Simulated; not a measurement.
# TaC (Fm-3m): thermal expansion from first principles

How much does TaC expand with temperature?

Program: an electronic-structure code. Level of theory: DFT PBEsol, scalar-relativistic, plane waves, PAW; PAW set soft_1. Results are calculated unless marked as measured.

The database entry behind the starting cell differs from later determinations by our own check (0.1 to 0.3 % short, probably kX units), so it need not match the best structure at ambient conditions.

### Step 1. The structure

The structure is cubic, space group Fm-3m (No. 225). Conventional cell: a = 4.446 Å, b = 4.446 Å, c = 4.446 Å, α = 90.00°, β = 90.00°, γ = 90.00°. Nearest to Ta lie 6 C at 2.22 Å. C has 6 Ta at 2.22 Å nearest. Farther neighbours are not listed.

### Step 2. A first coarse run

Before spending time, one coarse run tells the gap and the pressure of the starting cell.

input.yaml

```yaml
crystal:
  lattice:
    - [0.0, 2.223, 2.223]
    - [2.223, 0.0, 2.223]
    - [2.223, 2.223, 0.0]
  atoms:
    - { symbol: Ta, position: [0.0, 0.0, 0.0] }
    - { symbol: C, position: [0.5, 0.5, 0.5] }
kpoints:
  mp_grid: { grid: [8, 8, 8] }
hamiltonian:
  xc: pbesol
  pseudopotentials: { kind: paw, paw: { folder: soft_1 }, xc_functional: pbe }
scf:
  occupations: { method: gaussian, width: 0.1 }
  lower_state_search: "off"
output:
  forces: true
  stress: true
  eigenvalues: true
```

Started as:

```
$ dft run input.yaml --threads 8 --pin off --max-ram 16384MiB --backend cpu --events-out ev --progress --plain --runs-dir out
```

Numbers of over 12 decimals in the logs are rounded to 6 here.

The program printed:

```text
Engine: dft, aarch64-unknown-linux-gnu
Pseudopotentials: kind: paw
Pseudopotential: Ta, paw, valence charge 13, recommended cutoff 420 eV (normal), soft_1/Ta.paw
Pseudopotential: C, paw, valence charge 4, recommended cutoff 420 eV (normal), soft_1/C.paw
Functional definition: PBEsol
  exchange = pbesol_x
  correlation = pbesol_c
Crystal: 2 atoms, lattice volume = 21.971 Å³
Basis set: ecut = 420 eV, 411 PW (Γ), exchange–correlation on 48×48×48 points (8 copies of the dense FFT grid, shifted against one another)
Bands: 13, of which v1, the nominal top of the filled ones, is band 9 counted from 1 (8 counted from 0)
Symmetry: 48 space group operations
Space group: Fm-3m (ITA 225), of the structure as read, at distance tolerance 2.8e-5 Å
k-points: 29 of 512
Non-local potential: Ta, projectors of the file, l = 0: 3, l = 1: 2, l = 2: 2, l = 3: 1
Non-local potential: C, projectors of the file, l = 0: 2, l = 1: 2, l = 2: 1
PAW form: soft (Blöchl's): semilocal exchange-correlation on the pseudo side does not see the compensation charge
PAW frozen core: Ta, regenerated for the run's functional, and the local potential with it (the file was generated under x = pbe(κ = 0.804, μ = 0.219515), c = pbe(β = 0.066725))
PAW frozen core: C, regenerated for the run's functional, and the local potential with it (the file was generated under x = pbe(κ = 0.804, μ = 0.219515), c = pbe(β = 0.066725))
PAW one-centre angular grid: Ta, 590 points (default); XC on 64 Gauss nodes
PAW one-centre angular grid: C, 110 points (default); XC on 64 Gauss nodes
Initial density: superposition of atomic densities (chi_scale 0.1, normalization cell, long waves kept (reshape's long-wave potential 0.00 eV rms))
Initial wavefunctions: pseudopotential atomic-orbital guess
Functional: x = pbesol(κ = 0.804, μ = 0.123457), c = pbesol(β = 0.046)
SCF iter   1: F=—  HF=-10056.289956 eV  |F-HF|=—  |Δ(HF+E_count)|=         —  Δρ=1.02e-1  dr2=3.21e0  ethr=3.10e-3  ⟨swp⟩=5.0  Hψ=1791  notcnv=0
preconditioner: auto → none  [metal: Δε(μ)=0.056 eV  Ē_g=11.082 eV  σ=0.100 eV  W_gap=0.30  n_scr=8 (ndim 8)  ℏωp=23.8 eV  f_vac=0.000  D(μ)=1.54/eV (n_scr^D=14)  sad-step TF]
SCF iter   2: F=—  HF=-10055.878521 eV  |F-HF|=—  |Δ(HF+E_count)|=   4.11e-1  Δρ=7.12e-2  dr2=1.59e0  ethr=3.10e-3  ⟨swp⟩=1.9  Hψ=678  notcnv=0  defer=10
SCF iter   3: F=—  HF=-10055.459178 eV  |F-HF|=—  |Δ(HF+E_count)|=   4.19e-1  Δρ=7.86e-3  dr2=1.62e-2  ethr=3.10e-3  ⟨swp⟩=2.0  Hψ=614  notcnv=0  defer=10
SCF iter   4: F=—  HF=-10055.456374 eV  |F-HF|=—  |Δ(HF+E_count)|=   2.80e-3  Δρ=6.75e-4  dr2=2.82e-5  ethr=9.51e-5  ⟨swp⟩=1.1  Hψ=601  notcnv=0  defer=11
SCF iter   5: F=—  HF=-10055.456468 eV  |F-HF|=—  |Δ(HF+E_count)|=   9.42e-5  Δρ=1.32e-4  dr2=2.64e-6  ethr=1.66e-7  ⟨swp⟩=2.2  Hψ=612  notcnv=0  defer=11
SCF iter   6: F=—  HF=-10055.456467 eV  |F-HF|=—  |Δ(HF+E_count)|=   9.54e-7  Δρ=5.70e-5  dr2=5.34e-7  ethr=1.55e-8  ⟨swp⟩=2.0  Hψ=618  notcnv=0  defer=11
SCF iter   7: F=-10055.456467 eV  HF=-10055.456467 eV  |F-HF|=4.47e-8  |Δ(HF+E_count)|=   2.47e-7  Δρ=1.85e-5  dr2=5.74e-8  ethr=5.88e-10  ⟨swp⟩=3.9  Hψ=1541  notcnv=0
SCF 1 converged in 7 iterations: F = -10055.456467 eV  dr2 = 5.74e-8
  greatest PAW one-centre occupation: 0.999 electrons in one spin orbital (limit 2), on the Ta atom at site 0 (counted from 0), in its partial waves of l = 0
SCF converged after 7 iterations
Free energy (F): -10055.456467 eV
Harris-Foulkes:  -10055.456467 eV  (|F-HF|=4.47e-8)
Internal energy: -10055.451253 eV  (E = F + TS)
E sigma→0 (E₀):  -10055.453860 eV
Entropy (-TS):   -0.005214 eV (-2.607 meV/atom)
Fermi energy:    20.091141 eV
--- Per-component energies (eV) ---
  E_band       = -65.821443
  E_kinetic    = 480.367033
  E_local      = -543.955512  (includes V_loc(G=0)·N_el)
  E_nonlocal   = 15.000362
  E_hartree    = 194.343850
  E_xc         = -366.941747
  E_vxc        = -293.152146  (∫ρ·V_xc dr)
  E_paw        = -8277.402146  (= ΣΔE_a)
  E_vpaw       = -112.763859  (= ΣTr[D̂ρ^β])
  E_aug_tail   = 0.000121  (compensation charges beyond the density's cutoff)
  E_ewald      = -1557.098026
  E_core_change = 0.234813  (= ΣΔE_core)
  E_smearing   = -0.005214  (= −TS)
  E_closure    = 0.000000  (closes the sum)
  Σ components = -10055.456467   (vs F -10055.456467, Δ=0.00e0)
--- Forces (eV/Å), atoms counted from 1 ---
  atom   1  Ta    -0.00000000     0.00000000     0.00000000
  atom   2  C      0.00000000    -0.00000000    -0.00000000
  max |Σ_I F_I| component: 3.81e-30 eV/Å
--- Stress (GPa, compression-positive) ---
       -1.405602       0.000000       0.000000
        0.000000      -1.405602       0.000000
       -0.000000       0.000000      -1.405602
  P = ⅓ Tr σ = -1.4056 GPa (-14.056 kbar)
--- Band table (eV; the first three rows and the last of 29) ---
  k-point 0: bands = [... 5 lower, 18.5286, 18.5286, 18.5286, 19.4233, 19.4233, 19.4233, 20.5501, 20.5501]
  k-point 1: bands = [... 5 lower, 16.9041, 17.4173, 17.4173, 19.2044, 19.2044, 20.1943, 22.7548, 22.7548]
  k-point 2: bands = [... 5 lower, 14.6421, 15.7727, 15.7727, 20.3129, 20.3129, 20.9149, 25.7241, 25.7241]
  k-point 28: bands = [... 5 lower, 14.5731, 14.8849, 14.8849, 21.5190, 21.5190, 24.0557, 24.8972, 26.3859]
```

Wall time 0.93 s (8 threads of Arm Neoverse V1, shared host); peak memory 0.28 GiB.

This step gave:

```
pressure          : -1.406 GPa
volume per atom   : 10.99 Å³/atom
gap on the k-mesh : 0 eV
```

The start is under -1.4 GPa at this level and looks like a metal on this mesh.

### Step 3. Finding the static equilibrium

Phonons are second derivatives about a minimum, so cell and atoms are relaxed first, inside the symmetry of the start.

Edit input.yaml of step 2 so:

```diff
@@ -9,3 +9,3 @@
 kpoints:
-  mp_grid: { grid: [8, 8, 8] }
+  mp_grid: { grid: [16, 16, 16] }
 hamiltonian:
@@ -20 +20,6 @@
   eigenvalues: true
+relax:
+  adjacent_minimum: "off"
+  f_tol: 0.005
+  max_steps: 80
+  cell: { stress_tol: 0.05 }
```

The program printed:

```text
[...]
Crystal: 2 atoms, lattice volume = 21.971 Å³
Basis set: ecut = 420 eV, 411 PW (Γ), exchange–correlation on 48×48×48 points (8 copies of the dense FFT grid, shifted against one another)
Bands: 13, of which v1, the nominal top of the filled ones, is band 9 counted from 1 (8 counted from 0)
Symmetry: 48 space group operations
[...]
k-points: 145 of 4096
[...]
SCF iter   1: F=—  HF=-10056.303344 eV  |F-HF|=—  |Δ(HF+E_count)|=         —  Δρ=1.03e-1  dr2=3.28e0  ethr=3.10e-3  ⟨swp⟩=5.0  Hψ=9002  notcnv=0
[...]
SCF iter   7: F=-10055.463853 eV  HF=-10055.463853 eV  |F-HF|=3.85e-8  |Δ(HF+E_count)|=   1.98e-7  Δρ=1.71e-5  dr2=5.03e-8  ethr=5.88e-10  ⟨swp⟩=6.2  Hψ=7992  notcnv=0
SCF 1 converged in 7 iterations: F = -10055.463853 eV  dr2 = 5.03e-8
[...]
relax step   1: F+E_penalty+E_count = -10055.46385325 eV  Δ(F+E_penalty+E_count) = +0.000e0 eV  max|allowed force component| = 4.174e-30 eV/Å  Δτ_max = 0.0000 Å  P = -1.475 GPa  Ω = 21.971 Å³  (7 SCF iters, dr2 threshold 1.00e-7 eV, accepted)
Crystal: 2 atoms, lattice volume = 21.822 Å³
[...]
iter 1 solved again at ethr=2.72e-6 eV; its pass at ethr=3.10e-3 eV (dr2=4.63e-4 eV) is discarded
[...]
SCF iter   6: F=-10055.464316 eV  HF=-10055.464316 eV  |F-HF|=1.82e-12  |Δ(HF+E_count)|=  9.09e-12  Δρ=7.24e-8  dr2=1.45e-12  ethr=1.00e-12  ⟨swp⟩=1.0  Hψ=4521  notcnv=0
SCF 2 converged in 6 iterations: F = -10055.464316 eV  dr2 = 1.45e-12
relax step   2: F+E_penalty+E_count = -10055.46431568 eV  Δ(F+E_penalty+E_count) = -4.624e-4 eV  max|allowed force component| = 1.611e-30 eV/Å  Δτ_max = 0.0000 Å  P = +0.868 GPa  Ω = 21.822 Å³  energy of the carried Pulay correction = +1.751e-4 eV  (6 SCF iters, dr2 threshold 2.00e-7 eV, accepted)
Crystal: 2 atoms, lattice volume = 21.877 Å³
[...]
SCF iter   6: F=-10055.464398 eV  HF=-10055.464398 eV  |F-HF|=3.64e-12  |Δ(HF+E_count)|=  7.28e-12  Δρ=2.46e-8  dr2=1.72e-13  ethr=1.00e-12  ⟨swp⟩=1.0  Hψ=4350  notcnv=0
SCF 3 converged in 6 iterations: F = -10055.464398 eV  dr2 = 1.72e-13
relax step   3: F+E_penalty+E_count = -10055.46439831 eV  Δ(F+E_penalty+E_count) = -8.263e-5 eV  max|allowed force component| = 1.183e-30 eV/Å  Δτ_max = 0.0000 Å  P = -0.005 GPa  Ω = 21.877 Å³  energy of the carried Pulay correction = +1.104e-4 eV  (6 SCF iters, dr2 threshold 2.00e-7 eV, accepted)
[...]
SCF iter   7: F=-10055.464295 eV  HF=-10055.464295 eV  |F-HF|=0.00e0  |Δ(HF+E_count)|=  3.64e-12  Δρ=1.48e-10  dr2=2.89e-18  ethr=1.00e-12  ⟨swp⟩=2.0  Hψ=4783  notcnv=0
SCF 4 converged in 7 iterations: F = -10055.464295 eV  dr2 = 2.89e-18
relax step   4: F+E_penalty+E_count = -10055.46429549 eV  Δ(F+E_penalty+E_count) = +1.028e-4 eV  max|allowed force component| = 1.282e-30 eV/Å  Δτ_max = 0.0000 Å  P = -0.011 GPa  Ω = 21.877 Å³  stress off target by 1.13e-2 GPa  SCF on the basis re-selected at this cell (its energy is not comparable with the rows above)  (7 SCF iters)
basis re-selected at this cell: Δ(F+E_penalty+E_count) = +1.028e-4 eV, ΔP = -0.006 GPa vs the last step (what re-selecting the basis moved, of the pressure what is left beyond the Pulay correction that the steps carried, after the strain that the cell walked since its last selection, with what the two solves' SCF thresholds leave and, on support functions, any second-order correction that the steps lacked; it is no m [...]
SCF converged after 7 iterations
Free energy (F): -10055.464295 eV
[...]
Internal energy: -10055.462720 eV  (E = F + TS)
E sigma→0 (E₀):  -10055.463508 eV
Entropy (-TS):   -0.001576 eV (-0.788 meV/atom)
Fermi energy:    19.951622 eV
[...]
--- Stress (GPa, compression-positive) ---
       -0.011318      -0.000000      -0.000000
       -0.000000      -0.011318      -0.000000
       -0.000000       0.000000      -0.011318
  P = ⅓ Tr σ = -0.0113 GPa (-0.113 kbar)
--- Band table (eV; the first three rows and the last of 145) ---
  k-point 0: bands = [... 5 lower, 18.6158, 18.6158, 18.6158, 19.5101, 19.5101, 19.5101, 20.6507, 20.6507]
  k-point 1: bands = [... 5 lower, 18.0188, 18.3690, 18.3690, 19.1297, 19.1297, 19.8702, 21.5003, 21.5003]
  k-point 2: bands = [... 5 lower, 16.9850, 17.4988, 17.4988, 19.2950, 19.2950, 20.2880, 22.8624, 22.8624]
  k-point 144: bands = [... 5 lower, 14.6464, 14.9655, 14.9655, 21.6202, 21.6202, 24.1804, 25.0280, 26.5292]
--- Relaxed structure (3 steps of the walk, 3 accepted, 1 SCFs on fresh bases) ---
  F+E_penalty+E_count = -10055.46429549 eV   max|allowed force component| = 1.282e-30 eV/Å   (the final SCF, on the basis selected at the relaxed cell)
  cell:  # Å, volume = 21.8771 Å³
    - [0, 2.219831, 2.219831]
    - [2.219831, 0, 2.219831]
    - [2.219831, 2.219831, 0]
  atoms:
    - { symbol: Ta, position: [0, 0, 0] }
    - { symbol: C, position: [0.5, 0.5, 0.5] }
```

Run time: 2.4 s. Hardware: 8 threads; peak memory 0.36 GiB; 14 s of CPU time.

Relaxation path:

```tsv
step	energy less that of the first step (eV)	largest force component (eV/Å)	pressure (GPa)	volume (Å³)
1	0.0000	0.0000	-1.48	21.97
2	-0.0005	0.0000	0.87	21.82
3	-0.0005	0.0000	-0.01	21.88
4*	-0.0004	0.0000	-0.01	21.88
```

Relaxation steps marked * repeat the geometry before them on a plane-wave basis chosen anew for their cell, so energy and pressure can jump there.

The run keeps the 48 symmetry operations that it works with, so distortions that break them were not tested.

```tsv
conventional cell, symmetrised	before	after	change
a (Å)	4.446	4.440	-0.1 %
b (Å)	4.446	4.440	-0.1 %
c (Å)	4.446	4.440	-0.1 %
volume (Å³/atom)	10.99	10.94	-0.4 %
```

Final coordinates:

```cif
data_structure
_symmetry_space_group_name_H-M 'P 1'
_symmetry_Int_Tables_number 1
_cell_length_a 3.1393
_cell_length_b 3.1393
_cell_length_c 3.1393
_cell_angle_alpha 60.000
_cell_angle_beta 60.000
_cell_angle_gamma 60.000
_cell_volume 21.88
loop_
_atom_site_label
_atom_site_type_symbol
_atom_site_fract_x
_atom_site_fract_y
_atom_site_fract_z
_atom_site_occupancy
Ta1 Ta 0.00000 0.00000 0.00000 1
C2 C 0.50000 0.50000 0.50000 1
```

This step gave:

- pressure: -0.01132 GPa
- volume per atom: 10.94 Å³/atom

The relaxation ends with a pressure of -0.01 GPa.

### Step 4. Relaxing to small residual forces and stress

The relaxation is repeated with tighter thresholds on force and stress, since phonons are sensitive to what is left; a change of mesh or smearing in the input moves the cell too.

input.yaml, the sections that differ from step 3:

```yaml
crystal:
  lattice:
    - [0.0, 2.2198309082, 2.2198309082]
    - [2.2198309082, 0.0, 2.2198309082]
    - [2.2198309082, 2.2198309082, 0.0]
  atoms:
    - { symbol: Ta, position: [0.0, 0.0, 0.0] }
    - { symbol: C, position: [0.5, 0.5, 0.5] }
scf:
  occupations: { method: methfessel_paxton, width: 0.2 }
  lower_state_search: "off"
relax:
  adjacent_minimum: "off"
  f_tol: 0.001
  max_steps: 60
  cell: { stress_tol: 0.01 }
# kpoints, hamiltonian, output: as in step 3
```

The program printed:

```text
[...]
Crystal: 2 atoms, lattice volume = 21.877 Å³
Basis set: ecut = 420 eV, 411 PW (Γ), exchange–correlation on 48×48×48 points (8 copies of the dense FFT grid, shifted against one another)
Bands: 13, of which v1, the nominal top of the filled ones, is band 9 counted from 1 (8 counted from 0)
Symmetry: 48 space group operations
[...]
k-points: 145 of 4096
[...]
k-point 144: bands = [... 5 lower, 14.6482, 14.9674, 14.9674, 21.6224, 21.6224, 24.1827, 25.0306, 26.5321]
--- Relaxed structure (3 steps of the walk, 3 accepted, 1 SCFs on fresh bases) ---
[...]
cell:  # Å, volume = 21.8750 Å³
    - [0, 2.219761, 2.219761]
    - [2.219761, 0, 2.219761]
    - [2.219761, 2.219761, 0]
  atoms:
    - { symbol: Ta, position: [0, 0, 0] }
    - { symbol: C, position: [0.500000, 0.500000, 0.500000] }
[key lines of the parts left out:]
SCF converged after 3 iterations
Free energy (F): -10055.462641 eV
Fermi energy:    19.955784 eV
P = ⅓ Tr σ = 0.0001 GPa (0.001 kbar)
```

Elapsed: 2 s, on 8 threads; peak memory 0.36 GiB; 12 s of CPU time.

Little changed from the start: no atom moved by 0.005 Å and no cell edge by 0.1 %.

Numbers from this step:

| Item | Value |
| --- | --- |
| pressure | 1.14e-4 GPa |

The residual pressure is 1.1e-4 GPa, small enough for phonons.

(Continued in part 2 of 2.)

[Logs are printed without paths, hosts, clocks, repeated set-up lines and the standing remarks that a program may print on its own settings, such as how far it seeks lower states.]

[Hosts, paths, dates, database ids (printed as entryN), source tags and the programs' standing remarks are cut or masked in the printed files.]

[A step with changed settings may run another functional than the one named; its input shows which.]
